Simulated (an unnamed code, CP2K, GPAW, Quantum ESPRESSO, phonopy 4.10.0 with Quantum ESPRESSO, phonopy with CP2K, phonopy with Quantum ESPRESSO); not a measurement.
# Li2O (Fm-3m once relaxed): frozen phonons in the unit cell

Aim: the zone-centre modes of Li2O (Fm-3m once relaxed) from the forces on displaced atoms, in more than one program.

Program: the unnamed code. Level of theory: DFT LDA, scalar-relativistic, plane waves, PAW (first level). Results are calculated unless marked as measured.

### 1. Set-up

It takes space group R-3m (No. 166, trigonal). Conventional cell: a = 3.624 Å, b = 3.624 Å, c = 7.970 Å, α = 90.00°, β = 90.00°, γ = 120.00°. Li has 4 O at 1.99 to 2.20 Å nearest. O has 8 Li at 1.99 to 2.20 Å nearest. Farther neighbours and most contacts between anions are not listed.

As a file:

```cif
data_structure
_symmetry_space_group_name_H-M 'P 1'
_symmetry_Int_Tables_number 1
_cell_length_a 3.3817
_cell_length_b 3.3817
_cell_length_c 3.3817
_cell_angle_alpha 64.800
_cell_angle_beta 64.800
_cell_angle_gamma 64.800
_cell_volume 30.22
loop_
_atom_site_label
_atom_site_type_symbol
_atom_site_fract_x
_atom_site_fract_y
_atom_site_fract_z
_atom_site_occupancy
Li1 Li 0.25000 0.25000 0.25000 1
Li2 Li 0.75000 0.75000 0.75000 1
O3 O 0.00000 0.00000 0.00000 1
```

### 2. A probe with smearing

A cheap run with smearing and empty bands tells whether the crystal has a gap, which sets the smearing width and the k meshes later on.

Input file input.yaml:

```yaml
crystal:
  lattice:
    - [1.812, 1.04615869, 2.65666667]
    - [-1.812, 1.04615869, 2.65666667]
    - [0.0, -2.09231738, 2.65666667]
  atoms:
    - { symbol: Li, position: [0.25, 0.25, 0.25] }
    - { symbol: Li, position: [0.75, 0.75, 0.75] }
    - { symbol: O, position: [0.0, 0.0, 0.0] }
kpoints:
  mp_grid: { grid: [6, 6, 6] }
hamiltonian:
  xc: lda
scf:
  occupations: { method: gaussian, width: 0.1 }
output:
  forces: true
  stress: true
  eigenvalues: true
```

Launch:

```
dft run input.yaml --threads 4 --pin off --max-ram 9216MiB --backend cpu --events-out ev --progress --plain --runs-dir out
```

Then come: rough relaxation; relaxing the cell and atoms; tight relaxation; reference phonons by linear response; forces on displaced atoms, Quantum ESPRESSO LDA; force constants by phonopy, Quantum ESPRESSO LDA; the two compared: unnamed-code LDA and Quantum ESPRESSO LDA JTH PAW 50; displaced cells, GPAW LDA dzp; all levels side by side. Settings of the main run: cutoff 420 eV, 8×8×8 k-mesh, fixed occupations.

**Question.** What will these runs give for the highest and lowest optical mode, unnamed-code LDA; and highest optical zone-centre mode (first level)?

With unnamed-code LDA the optical modes of Li2O at the zone centre run from 479 to 561 cm⁻¹, so it is stable at Γ. Without the LO-TO term the highest polar mode is the transverse one. In the first level's cell, Quantum ESPRESSO LDA JTH PAW 50 misses unnamed-code LDA by 1.6 % of its highest frequency (root mean square). Where modes are paired by rank, a crossing of modes can hide larger changes than these shares show.

| Quantity | Value |
| --- | --- |
| volume per atom | 7.56 Å³ |
| gap on the k-mesh | 4.96 eV |
| highest and lowest optical mode, unnamed-code LDA | 561 and 479 cm⁻¹ |
| highest and lowest optical mode, Quantum ESPRESSO LDA JTH PAW 50 | 567 and 490 cm⁻¹ |
| highest optical zone-centre mode (no LO-TO term) (first level) | 561.3 cm⁻¹ |

The relaxed volume lies over 12 % from the listed cell, so the listed entry may be faulty or another phase. Run on this crystal but set aside and not shown: CP2K GFN1-xTB (far from the first level; it missed the first level by 112 % in the root mean square). No phonons were obtained from GPAW LDA dzp. No row of the table has an imaginary mode at the zone centre; other wavevectors were not solved. No LO-TO term was added to the displaced-cell results, so polar modes near Γ lack their splitting. These are harmonic frequencies at zero temperature: anharmonic shifts and linewidths and thermal expansion are left out.

Measured cost of this study's runs, whether or not they are used above (LDA, Li2O, 3 atoms), on shared hosts:

| program | run | k-mesh | cutoff | basis | supercell | hardware | runs | wall time |
| --- | --- | --- | --- | --- | --- | --- | --- | --- |
| unnamed code | SCF | 6×6×6 | 420 eV | – | – | 4 threads of Intel Xeon Platinum 8488C (Sapphire Rapids) | 1 | 9.2 s |
| unnamed code | cell relaxation | 6×6×6 | 420 eV | – | – | 4 threads of Intel Xeon Platinum 8488C (Sapphire Rapids) | 1 | 1.7 s |
| unnamed code | cell relaxation | 8×8×8 | 420 eV | – | – | 4 threads of Intel Xeon Platinum 8488C (Sapphire Rapids) | 2 | 0.61 to 0.7 s each |
| unnamed code | DFPT phonons | 8×8×8 | 420 eV | – | – | 4 threads of Intel Xeon Platinum 8488C (Sapphire Rapids) | 1 | 4.6 s |

[Host names and launcher messages were left out of these logs when they were recorded.]

[Logs are printed without paths, hosts, clocks, repeated set-up lines and the standing remarks that a program may print on its own settings, such as how far it seeks lower states.]

[Hosts, paths, dates, database ids (printed as entryN), source tags and the programs' standing remarks are cut or masked in the printed files.]

[This study's Quantum ESPRESSO runs used version 7.5.]
